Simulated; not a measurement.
# Charge state 0 of H_O in SiO2 (P3_121), part 2 of 2

Wanted: the geometry of H_O at charge 0 in SiO2 (P3_121), and the states that it brings. We take a cell of 72 host atoms with 1 O taken out and 1 H put in.

Plane-wave PAW DFT, r2SCAN; relaxation and single points of a defect supercell.

So far. Step 2 (Relaxing the atoms, r2SCAN): Among the bonds that opened: Si30–H14 1.62 to 2.24 Å.

## 3. Levels and charges at this geometry

Level of this step: plane-wave PAW DFT, r2SCAN; single point of a neutral defect supercell on the structure relaxed with r2SCAN; PAW set soft_1.

Defect states can disperse in a cell of this size, so the energy is taken again at a 2×2×2 shifted mesh, on the relaxed structure. This run also reports how far each state near the gap is spread, and the spin density at the nuclei.

The sampling is now a 2×2×2 shifted mesh.

Input file q0_M1.point/input.yaml:

```yaml
crystal:
  checkpoint: "../q0_M1.relax.run"
  host: checkpoint
basis:
  ecutwfc: 500
  xc_grid: 2
hamiltonian:
  xc: r2scan
  pseudopotentials: { kind: paw, paw: { folder: soft_1 } }
kpoints:
  mp_grid: { grid: [2, 2, 2], shift: [0.5, 0.5, 0.5] }
magnetization:
  spin_polarized: true
  initial_magnetization: 1
  spin_locking: { lock_magnetization: hard }
scf:
  occupations: { method: fermi_dirac, width: 0.01 }
  max_iter: 60
output:
  forces: true
  eigenvalues: true
  charged_corrections:
    epsilon: [2.49, 2.49, 2.52]
    static_epsilon: [4.64, 4.64, 4.86]
    defect_position: [0.293394, 0.427913, 0.558959]
  eigenstates: { localisation: true }
  populations: true
  efg: {}
checkpoint:
  read: "../q0_M1.relax.run"
  write: "../q0_M1.point.run"
  compress: false
  write_wavefunctions: false
  write_every: 100000
```

Launch:

```sh
$ dft run input.yaml --threads 8 --pin off --max-ram 22609MiB --backend cpu --events-out ev --progress --plain --runs-dir out
```

Numbers of over 12 decimals in the logs are rounded to 6 here.

Log:

```text
[...]
crystal.checkpoint: the structure is that of <dir>, a `relax` run, at its step 18: its result, under r2scan at a charge of 0 e; 72 atoms read, 0 with a starting moment; crystal.structure_sha256 for this input is
[...]
Crystal: 72 atoms, lattice volume = 908.797 Å³
Basis set: ecut = 500 eV, 23025 PW (Γ), exchange–correlation on 144×144×160 points (8 copies of the dense FFT grid, shifted against one another)
Bands: 262, of which v1, the nominal top of the filled ones, is band 190 counted from 1 (189 counted from 0)
Symmetry: 1 space group operations
[...]
k-points: 4 of 8 (time reversal used)
[...]
Stability of the state it starts from, as read at its close in the collinear treatment: not read, because the mixer in use, unlike msr1, does not test its closes by its own steps (another_mixer); its run was given moments
Starting moments: Σ|m| = 1 μB on 72 of 72 sites; this step starts from the density that it was given
[...]
SCF iter   5: F=-42165.243661 eV  HF=-42165.243661 eV  |F-HF|=8.32e-9  |Δ(HF+E_count)|=   3.92e-8  Δρ=1.17e-6 (↑1.13e-6 ↓1.17e-6)  dr2=3.79e-8  dr2_τ=3.31e-10  dr2_m=2.93e-10  M=1.000 μB ∫|m|=1.083 μB  ethr=2.64e-11  ⟨swp⟩=8.4  Hψ=8759  notcnv=0
SCF 1 converged in 5 iterations: F = -42165.243661 eV  dr2 = 3.79e-8
[...]
this state was not tested for a lower state beside it, because the mixer in use, unlike msr1, does not test its closes by its own steps (another_mixer; see scf.mixing.algorithm and scf.lower_state_search)
SCF converged after 5 iterations
Magnetization: 1.0000 μB (190.0000 up, 189.0000 down)
Absolute magnetization: 1.0866 μB (∫|ρ↑−ρ↓|, with the PAW one-centre terms)
[...]
Per-site moments (μB) at R_I (Å): [(-8.585057377578383e-6, 0.665709), (8.158177779135727e-5, 0.664795), (2.0634649841974115e-5, 0.663097), [... 69 left out ...]
Free energy (F): -42165.243661 eV
[...]
Internal energy: -42165.243661 eV  (E = F + TS)
E sigma→0 (E₀):  -42165.243661 eV
Fermi energy:    6.770324 (↑ 7.298724, ↓ 4.931482) eV
[...]
--- Forces (eV/Å), atoms counted from 1 ---
  atom   1  Si     0.00191646    -0.00050941    -0.00051220
  atom   2  Si    -0.00218689    -0.00406061    -0.00437047
  [... 1 atom left out ...]
  atom   4  O      0.00967028    -0.00205310     0.01316673
  [... 4 atoms left out ...]
  atom   9  O     -0.00658028    -0.00646737    -0.00298755
  atom  10  Si     0.00627273    -0.00797353    -0.00832360
  [... 3 atoms left out ...]
  atom  14  H      0.00066750     0.00107708    -0.00338180
  atom  15  O      0.00136389     0.01223792     0.00202881
  atom  16  O     -0.00579847     0.00512964    -0.00104691
  [... 13 atoms left out ...]
  atom  30  Si    -0.00389610     0.00745226     0.00758716
  [... 3 atoms left out ...]
  atom  34  O      0.00114853    -0.00803420    -0.00339827
  atom  35  O      0.00361152    -0.01054782    -0.00754406
  [... 9 atoms left out ...]
  atom  45  O     -0.00052691    -0.00142781     0.00077214
  [... 27 atoms left out ...]
  max |Σ_I F_I| component: 1.95e-3 eV/Å
--- PAW observables at the nuclei: V_zz in 10²¹ V/m², potentials from the cell's mean, atoms counted from 1 ---
  [... 6 lines on atoms farther from the defect left out ...]
  atom   4  O  V_zz =    +8.815662   η = 0.2669   by run symmetry: allowed
            electrostatic potential = -619.156547 V   contact ρ = 2152.611735 e/Å³   contact ρ_s (e/Å³): all electrons +0.106892, valence +0.118201
  [... 8 lines on atoms farther from the defect left out ...]
  atom   9  O  V_zz =    +8.469903   η = 0.2698   by run symmetry: allowed
[...]
atom  10  Si V_zz =    -3.452381   η = 0.1450   by run symmetry: allowed
[...]
atom  14  H  V_zz =    +1.375353   η = 0.0350   by run symmetry: allowed
[...]
atom  15  O  V_zz =    +8.668493   η = 0.2240   by run symmetry: allowed
[...]
atom  16  O  V_zz =    +8.623863   η = 0.2320   by run symmetry: allowed
[...]
atom  30  Si V_zz =    -1.847168   η = 0.6547   by run symmetry: allowed
[...]
atom  34  O  V_zz =    +8.091856   η = 0.3837   by run symmetry: allowed
[...]
atom  35  O  V_zz =    +8.539298   η = 0.1731   by run symmetry: allowed
[...]
atom  45  O  V_zz =    +9.031067   η = 0.2404   by run symmetry: allowed
[...]
--- Band table (eV; the first three rows and the last of 8) ---
[...]
[... further k-points left out ...]
--- Löwdin populations: 72 sites ---
  site symbol       q [e]    m [muB]
     0     Si      2.1985     0.0003
     1     Si      2.2030     0.0016
  [... 1 atom left out ...]
     3      O      6.7864     0.0078
  [... 4 atoms left out ...]
     8      O      6.7919     0.0153
     9     Si      2.4517     0.0940
  [... 3 atoms left out ...]
    13      H      1.1404    -0.0245
    14      O      6.7746     0.0452
    15      O      6.7862     0.0010
  [... 13 atoms left out ...]
    29     Si      2.6209     0.6552
  [... 3 atoms left out ...]
    33      O      6.7744     0.0634
    34      O      6.7808     0.0430
  [... 9 atoms left out ...]
    44      O      6.7916     0.0011
  [... 27 atoms left out ...]
  spilling = 0.013755 (of n_electrons = 379.000000)
```

The job ended after 2.3 min (8 threads of Arm Neoverse V2, shared host; peak memory 10 GiB).

The column dr2 measures how far the density is from self-consistency, as an energy; F and HF (Harris–Foulkes) agree once it is small.

Under r2SCAN at a 2×2×2 shifted mesh the largest force component on this structure is 0.01 eV/Å.

From eigenstates.tsv, first k-point; energies on the run's zero. The participation number counts the atoms that a state is spread over, of 72; bands count from 0.

```
spin  band  energy (eV)  occupation  participation  largest share on  share
down   183        1.733        1.00           30.0               O72   0.08
down   184        1.808        1.00           38.0               O70   0.05
down   185        1.827        1.00           27.7                O5   0.09
down   186        1.843        1.00           34.7               O68   0.06
down   187        1.881        1.00           40.2               O16   0.04
down   188        1.898        1.00           40.0               O63   0.04
down   189        7.982        0.00            5.0              Si30   0.37
down   190        9.402        0.00           63.1               H14   0.03
down   191        9.935        0.00           41.0               H14   0.08
down   192       10.151        0.00           55.3                O8   0.04
down   193       10.370        0.00           45.7                O4   0.05
  up   184        1.796        1.00           33.4               O61   0.06
  up   185        1.821        1.00           26.1                O5   0.09
  up   186        1.838        1.00           33.0               O68   0.06
  up   187        1.871        1.00           41.5               O42   0.04
  up   188        1.893        1.00           38.3               O23   0.04
  up   189        5.581        1.00            4.5              Si30   0.40
  up   190        9.331        0.00           57.8               H14   0.05
  up   191        9.775        0.00           26.3               H14   0.13
  up   192       10.059        0.00           39.3               H14   0.09
  up   193       10.267        0.00           41.1               H14   0.08
  up   194       10.406        0.00           48.3               O35   0.04
```

Under r2SCAN at the first k-point of a 2×2×2 shifted mesh, the highest filled state is spin up, spread over 4 of 72 atoms, and the lowest empty one, 2.40 eV above it, is spin down, spread over 5 of 72 atoms.

Löwdin populations of the atoms near the centre, and their excess over far atoms of the same element, which can also hold differences between inequivalent host sites (the log counts sites from 0):

```
atom  distance from the centre (Å)  electrons  excess
 H14                          0.42      1.140       -
Si10                          1.75      2.452   0.252
Si30                          1.83      2.621   0.421
 O16                          2.55      6.786  -0.005
  O4                          2.75      6.786  -0.005
 O35                          2.76      6.781  -0.011
 O15                          2.82      6.775  -0.017
  O9                          2.86      6.792   0.001
```

The largest moments in the atoms' spheres: Si30 0.11, O34 0.06, O15 0.05, O35 0.04, H14 0.02, Si10 0.02 μB.

Contact couplings A = (2/3) μ0 ge μB gN μN ρs / (2S h), for each element's most abundant magnetic isotope:

```
atom  isotope  distance from the centre (Å)  contact spin density (e/Å³)  A (MHz)
Si30     29Si                          1.83                         9.79  -1289.5
Si10     29Si                          1.75                         2.22   -292.7
 O35      17O                          2.76                        0.964    -86.6
 O15      17O                          2.82                        0.876    -78.7
 O34      17O                          2.89                        0.743    -66.7
  O9      17O                          2.86                        0.323    -29.1
Si65     29Si                          4.05                       0.0958    -12.6
  O4      17O                          2.75                        0.107     -9.6
 H14       1H                          0.42                       0.0130      8.6
Si11     29Si                          3.95                       0.0637     -8.4
```

From the caveats of place-levels on the r2SCAN run of this state at a 2×2×2 shifted mesh, each cut to its opening words:

- charge 0 (1 μB): its displacements don't fall off away from the defect: farther atoms stand 0.038 Å off the host's places
- charge 0 (1 μB): flagged: stability check not made

## 4. Outcome

```
charge                                                                 : 0
total moment                                                           : 1.00 μB, locked in the input
energy gained in the first finished relaxation of this state as set up : 3.48 eV, from the randomly displaced start
largest displacement from the ideal sites                              : 0.42 Å
neighbours of H14                                                      : Si 1.47, Si 2.24, O 2.49, O 2.51, O 2.53, O 3.05, O 3.11 Å
move of H14 off its site                                               : 0.42 Å
highest filled state at the first k-point                              : spin up, spread over 4 of 72 atoms
lowest empty state at the first k-point                                : 2.40 eV above it, spin down, spread over 5 of 72 atoms
largest contact hyperfine coupling                                     : -1290 MHz (29Si, Si30)
```

What this shows: At charge 0 the cell relaxes by 3.48 eV from its start (a figure that depends in part on that start) in its first finished relaxation; after the last one (r2SCAN) atoms stand up to 0.42 Å from the ideal sites; at the first k-point the highest filled state is spread over 4 of 72 atoms and the lowest empty one lies 2.40 eV above it. place-levels (r2SCAN) holds charge 0 at 1 μB, and puts (+1/0) at 4.10 eV and (0/−1) at 4.52 eV above the valence top, with a gap of 6.60 eV. The energy fell by 3.484 eV from the randomly displaced start; against the sites as typed, H14 ends farthest off, by 0.42 Å, once the mean shift is taken out. Keep in mind: r2SCAN makes the gap too small and tends to spread out bound carriers.

[Logs are printed without paths, hosts, clocks, repeated set-up lines and the standing remarks that a program may print on its own settings, such as how far it seeks lower states.]

[Hosts, paths, dates, database ids (printed as entryN), source tags and the programs' standing remarks are cut or masked in the printed files.]

[A defect's name tells the site on which it was built; relaxed atoms can leave that site.]

[For some hosts the program warned that the k-mesh of the response run may be too coarse for force constants and the static dielectric constant; such warnings are not shown here.]
